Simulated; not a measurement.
**RbS3Br (model structure): second-harmonic generation and kin**

How strongly does RbS3Br (model structure) double the frequency of light? The structure is a model built here, which may or may not match a known phase. It was built so: All Cl replaced by Br and O replaced by S in the R3m structure of RbClO3. The cell given below was relaxed beforehand with the program.

Main program and level: unnamed code; DFT, PBE, plane-wave PAW, default files, scalar-relativistic, independent-particle optical response without local fields.

### 1. The starting structure

The structure is trigonal, space group R3m (No. 160). The conventional cell has a = 7.574 Å, b = 7.574 Å, c = 10.613 Å, α = 90.00°, β = 90.00°, γ = 120.00°. Rb has 1 Br at 3.35 Å and 9 S at 3.45 to 3.92 Å nearest. Br has 3 S at 3.18 Å and 1 Rb at 3.35 Å nearest. Nearest to S lie 2 S at 2.13 Å and 3 Rb at 3.45 to 3.92 Å. All Cl replaced by Br and O replaced by S in the R3m structure of RbClO3. Farther neighbours and most contacts between anions are not listed.

### 2. Ground state and bands

The self-consistent density comes first; it also tells whether there is a gap, which decides the occupations and the need for a Drude term.

This step: DFT, PBE, plane-wave PAW, default files, scalar-relativistic, ground state.

Input file input.yaml:

```yaml
crystal:
  lattice:
    - [3.7872179866, 2.186551324, 3.5377950238]
    - [-3.7872179866, 2.186551324, 3.5377950238]
    - [0.0, -4.3731026481, 3.5377950238]
  atoms:
    - { symbol: Rb, position: [0.0515165378, 0.0515165378, 0.0515165378] }
    - { symbol: Br, position: [0.3671061139, 0.3671061139, 0.3671061139] }
    - { symbol: S, position: [-0.0651683088, 0.6538228286, 0.6538228286] }
    - { symbol: S, position: [0.6538228286, 0.6538228286, -0.0651683088] }
    - { symbol: S, position: [0.6538228286, -0.0651683088, 0.6538228286] }
kpoints:
  mp_grid: { grid: [4, 4, 4] }
  band_path:
    path:
      - [[0.0, 0.0, 0.0], [0.5, 0.0, 0.0], [0.5, 0.42132785, -0.42132785]]
      - [[0.57867215, 0.5, 0.42132785], [0.5, 0.5, 0.5], [0.0, 0.0, 0.0], [0.46066393, 0.0, -0.46066393]]
      - [[0.53933607, 0.46066393, 0.0], [0.5, 0.5, 0.0], [0.53933607, 0.53933607, 0.42132785], [0.5, 0.5, 0.5]]
      - [[0.5, 0.0, 0.0], [0.57867215, 0.46066393, 0.46066393]]
    npoints: 7
scf:
  occupations: { method: fermi_dirac, width: 0.05 }
  n_extra_bands: 9
hamiltonian:
  xc: pbe
  pseudopotentials: { kind: paw }
output:
  forces: true
  stress: true
  populations: true
  write_bands: true
```

On the command line:

```console
> dft run input.yaml --threads 2 --pin off --max-ram 5120MiB --backend cpu --events-out ev --progress --plain --runs-dir out
```

Numbers of over 12 decimals in the logs are rounded to 6 here.

The program printed:

```text
[...]
Crystal: 5 atoms, lattice volume = 175.778 Å³
Basis set: ecut = 420 eV, 3431 PW (Γ), exchange–correlation on 80×80×80 points (8 copies of the dense FFT grid, shifted against one another)
Bands: 26, of which v1, the nominal top of the filled ones, is band 17 counted from 1 (16 counted from 0)
[...]
Space group: R3m (ITA 160), of the structure as read, at distance tolerance 5.6e-5 Å
k-points: 13 of 64 (time reversal used)
[...]
preconditioner: auto → Resta (q_TF=auto, 2.075 Å⁻¹)  ε∞=3.0  [insulator: Δε(μ)=1.542 eV  Ē_g=10.858 eV  σ=0.050 eV  W_gap=1.00  n_scr=26 (ndim 8)  ℏωp=15.3 eV  f_vac=0.063  D(μ)=0.00/eV (n_scr^D=0)  ε∞_Penn≈3.0]
[...]
SCF 1 converged in 7 iterations: F = -8758.248525 eV  dr2 = 1.10e-8
[...]
SCF converged after 7 iterations
Free energy (F): -8758.248525 eV
[...]
Fermi energy:    2.639553 eV
[...]
```

It took 13 s on 2 threads of Arm Neoverse V1, shared host; peak memory 0.45 GiB.

This step gave:

- free energy: -8758.2485 eV
- Fermi energy: 2.640 eV
- gap by band count: 1.542 eV
- electrons: 34
- symmetry operations: 6
- pressure: 0.003197 GPa
- volume: 175.8 Å³
- gap on the path: 1.542 eV
- least direct gap on the path: 1.636 eV

There is a gap, 1.54 eV on the path. The cell is left with a pressure of 0.0 GPa after its relaxation.

### 3. Spectrum

With the density converged, the vertical transitions are summed over the zone.

This step: DFT, PBE, plane-wave PAW, default files, scalar-relativistic, independent-particle optical response without local fields.

input.yaml, the sections that differ from step 2:

```yaml
kpoints:
  mp_grid: { grid: [4, 4, 4] }
scf:
  occupations: { method: fixed }
output:
  optics:
    e_range: [0, 30]
    de: 0.05
    sigma: 0.1
    nscf_kmesh: { grid: [5, 5, 5] }
    bands: auto
# crystal, hamiltonian: as in step 2
```

The program printed:

```text
[...]
Crystal: 5 atoms, lattice volume = 175.778 Å³
Basis set: ecut = 420 eV, 3431 PW (Γ)
Bands: 22, of which v1, the nominal top of the filled ones, is band 17 counted from 1 (16 counted from 0)
Symmetry: 6 space group operations
[...]
k-points: 13 of 64 (time reversal used)
[...]
SCF iter   1: F=—  HF=-8758.258657 eV  |F-HF|=—  |Δ(HF+E_count)|=         —  Δρ=4.22e-3  dr2=3.27e-2  ethr=1.77e-3  ⟨swp⟩=5.0  Hψ=1290  notcnv=0  defer=34
[...]
SCF iter  10: F=-8758.248836 eV  HF=-8758.248836 eV  |F-HF|=5.46e-12  |Δ(HF+E_count)|=  2.18e-11  Δρ=1.68e-8  dr2=9.79e-13  ethr=1.00e-12  ⟨swp⟩=11.2  Hψ=1263  notcnv=0
SCF 1 converged in 10 iterations: F = -8758.248836 eV  dr2 = 9.79e-13
[...]
NSCF: frozen V_eff on 19 k-points
[...]
output.optics: what the bands over the 89 summed would add to eps1, eps2 and the energy-loss function is held between a lower and an upper bound (8 Lanczos steps). eps1, eps2 and their loss function (loss_summed_bands) are given on every row as the summed bands alone make them. Along an axis, on a row where the two bounds hold the loss function to about 1 % of the greater of itself and 0.5 % of |1/eps|, its cell (loss_completed) is given, with the completed eps1 and eps2 that it is formed of (a cell that is left empty reads nan in the table and null in the record). The two bounds hold it so along every axis on 507 of the 558 rows up to 27.850 eV; [rest of the remark cut]
SCF converged after 10 iterations
Free energy (F): -8758.248836 eV
[...]
Internal energy: -8758.248836 eV  (E = F + TS)
E sigma→0 (E₀):  -8758.248836 eV
Fermi energy:    1.871558 eV
[...]
--- Band table (eV; the first three rows and the last of 13) ---
  k-point 0: bands = [... 13 lower, 0.9939, 1.0771, 1.3669, 1.3669, 3.4407, 4.8381, 4.8381, 5.9959, ... 1 higher]
  k-point 1: bands = [... 13 lower, 0.9655, 1.0768, 1.3771, 1.5813, 3.4352, 4.4608, 4.8999, 6.6583, ... 1 higher]
  k-point 2: bands = [... 13 lower, 0.9126, 1.1188, 1.3570, 1.7779, 3.4137, 4.2770, 4.9963, 7.1727, ... 1 higher]
  k-point 12: bands = [... 13 lower, 0.9911, 1.0014, 1.8716, 1.8716, 3.6824, 4.5207, 4.5207, 7.2435, ... 1 higher]
```

Run time: 86 s. Hardware: 2 threads; peak memory 0.99 GiB; 2.8 min of CPU time.

This step gave:

```
electronic dielectric constant ε∞, mean over x, y and z (by symmetry where fewer were run)                                                          : 4.673
absorption onset, first axis (α over 10⁴ cm⁻¹, or the direct gap if that lies higher)                                                               : 1.693 eV
main peak of Im epsilon, first axis                                                                                                                 : 5.602 eV
centre of weight of the strongest loss peak in the window                                                                                           : 20.19 eV
photocurrent from vertical transitions in a film 500 nm thick on a perfect mirror (two passes), AM1.5G, no front reflection, all carriers collected : 21.52 mA/cm²
least direct gap on the mesh                                                                                                                        : 1.679 eV
bands summed                                                                                                                                        : 89
spectra valid up to                                                                                                                                 : 27.89 eV
program's estimate of the k-sum error in Im epsilon                                                                                                 : 0.13 %
electrons in the f-sum                                                                                                                              : 29.91
```

The Im ε has structure finer than the step of the table below, so its rows give means over 0.5 eV, whole bins alone (the curve runs from 0 to 25.3 eV). Peaks (eV: height): E ∥ x or y 3.40: 11.5, 5.60: 14.7, 6.60: 6.57, 7.75: 8.79, 8.30: 5.82, 9.35: 3.56; E ∥ z 3.45: 0.927, 7.05: 6.76, 7.60: 4.40, 9.20: 3.19, 10.60: 3.56, 18.40: 1.51.

Im ε against photon energy; means over each step:

```csv
photon energy (eV),E ∥ x or y,E ∥ z
1.0,0,0
1.5,0.0853,0.0292
2.0,0.828,0.108
2.5,3.02,0.141
3.0,4.03,0.333
3.5,10.2,0.654
4.0,4.94,0.450
4.5,0.188,0.0763
5.0,0.0823,0.0876
5.5,7.91,0.383
6.0,2.14,1.06
6.5,4.78,2.81
7.0,4.39,5.31
7.5,3.39,3.36
8.0,5.16,2.21
8.5,3.10,2.16
9.0,2.23,2.42
9.5,2.91,2.21
10.0,1.73,2.54
10.5,2.05,3.23
11.0,1.68,2.97
11.5,1.20,2.53
12.0,1.08,2.00
12.5,1.26,1.97
13.0,1.14,1.89
13.5,0.948,1.92
14.0,0.805,1.78
14.5,0.555,1.40
15.0,0.576,1.22
15.5,0.754,0.858
16.0,0.823,0.889
16.5,1.10,1.28
17.0,1.36,1.24
17.5,1.44,1.01
18.0,0.878,1.09
18.5,1.03,1.23
19.0,0.543,0.678
19.5,0.622,0.747
20.0,0.375,0.608
20.5,0.285,0.412
21.0,0.274,0.428
21.5,0.315,0.386
22.0,0.278,0.265
22.5,0.224,0.211
23.0,0.269,0.205
23.5,0.234,0.180
24.0,0.189,0.177
24.5,0.181,0.178
25.0,0.140,0.181
```

### 4. Second-order susceptibility

Perturbation theory gives the static χ(2) as a third derivative of the energy, with local fields and without empty bands; it vanishes with a centre of inversion.

This step: DFT, PBE, plane-wave PAW, default files, scalar-relativistic, static second-order response by perturbation theory.

Changes to input.yaml since step 3:

```diff
@@ -18,8 +18,3 @@
   pseudopotentials: { kind: paw }
-output:
-  optics:
-    e_range: [0, 30]
-    de: 0.05
-    sigma: 0.1
-    nscf_kmesh: { grid: [5, 5, 5] }
-    bands: auto
+dielectric:
+  raman: true
```

The program printed:

```text
[...]
Crystal: 5 atoms, lattice volume = 175.778 Å³
Basis set: ecut = 420 eV, 3431 PW (Γ), exchange–correlation on 80×80×80 points (8 copies of the dense FFT grid, shifted against one another)
Bands: 22, of which v1, the nominal top of the filled ones, is band 17 counted from 1 (16 counted from 0)
[...]
k-points: 24 of 64 (irreducible under 2 space group operations, time reversal used)
[...]
SCF 1 converged in 9 iterations: F = -8758.248525 eV  dr2 = 1.92e-11
[...]
DFPT response loops at Γ: preconditioner auto → Resta (q_TF=auto, 2.075 Å⁻¹)  ε∞=6.2 (no band partly filled); β = 1.00, the filter's whole step (`scf.mixing.beta` (0.50) is not read by the response loops at its default; to damp them type it under 1.00, their step now; it binds the ground state too); Broyden in place of MSR1
[...]
Bands: 18, of which v1, the nominal top of the filled ones, is band 17 counted from 1 (16 counted from 0)
k-points: 28 of 216 (time reversal used)
[...]
SCF 1 converged in 5 iterations: F = -8758.243062 eV  dr2 = 2.12e-11
[...]
SCF converged after 9 iterations
Free energy (F): -8758.248525 eV
[...]
Fermi energy:    1.871555 eV
[...]
ε∞ (high-frequency dielectric tensor):
[...]
solved inside a basis spanned on kpoints, on 6×6×6 k-points: ε∞ is read to err by 1.2e-2, Z* by 1.0e-2 e (field_mesh: kpoints solves on kpoints); Z* is corrected for what the basis lacks
[...]
```

The job ended after 5.3 min (2 threads; peak memory 1.2 GiB; 11 min of CPU time).

Read-outs, printed or worked out from the files:

```
largest chi(2) component at low energy : 153.2 pm/V
```

Static second-order susceptibility; symmetry ties some of these components together. Chi2, by row:

```csv
component,χ(2) (pm/V),d (pm/V)
xxy,153.2,76.61
xxz,-23.99,-12
yyy,-153.2,-76.61
yyz,-23.99,-12
zzz,5.5,2.75
```

### 5. Results

* gap on the path: 1.54 eV
* least direct gap on the path: 1.64 eV
* electronic dielectric constant ε∞, mean over x, y and z (by symmetry where fewer were run) (independent particles): 4.67
* absorption onset, first axis (α over 10⁴ cm⁻¹, or the direct gap if that lies higher): 1.69 eV
* main peak of Im epsilon, first axis: 5.60 eV
* centre of weight of the strongest loss peak in the window, first axis: 20.2 eV
* photocurrent from vertical transitions in a film 500 nm thick on a perfect mirror (two passes), AM1.5G, no front reflection, all carriers collected: 21.5 mA/cm²
* largest chi(2) component at low energy (second-order susceptibility): 153 pm/V

In words: The largest component at low energy is 153 pm/V. In the base spectrum excitons and phonon-assisted transitions are missing, and so are local fields; PBE gaps are as a rule too small, which pulls the onset down and ε∞ up. In the base run ε includes the program's bounded estimate of what the bands above those summed add.

[Logs are printed without paths, hosts, clocks, repeated set-up lines and the standing remarks that a program may print on its own settings, such as how far it seeks lower states.]

[Hosts, paths, dates, database ids (printed as entryN), source tags and the programs' standing remarks are cut or masked in the printed files.]
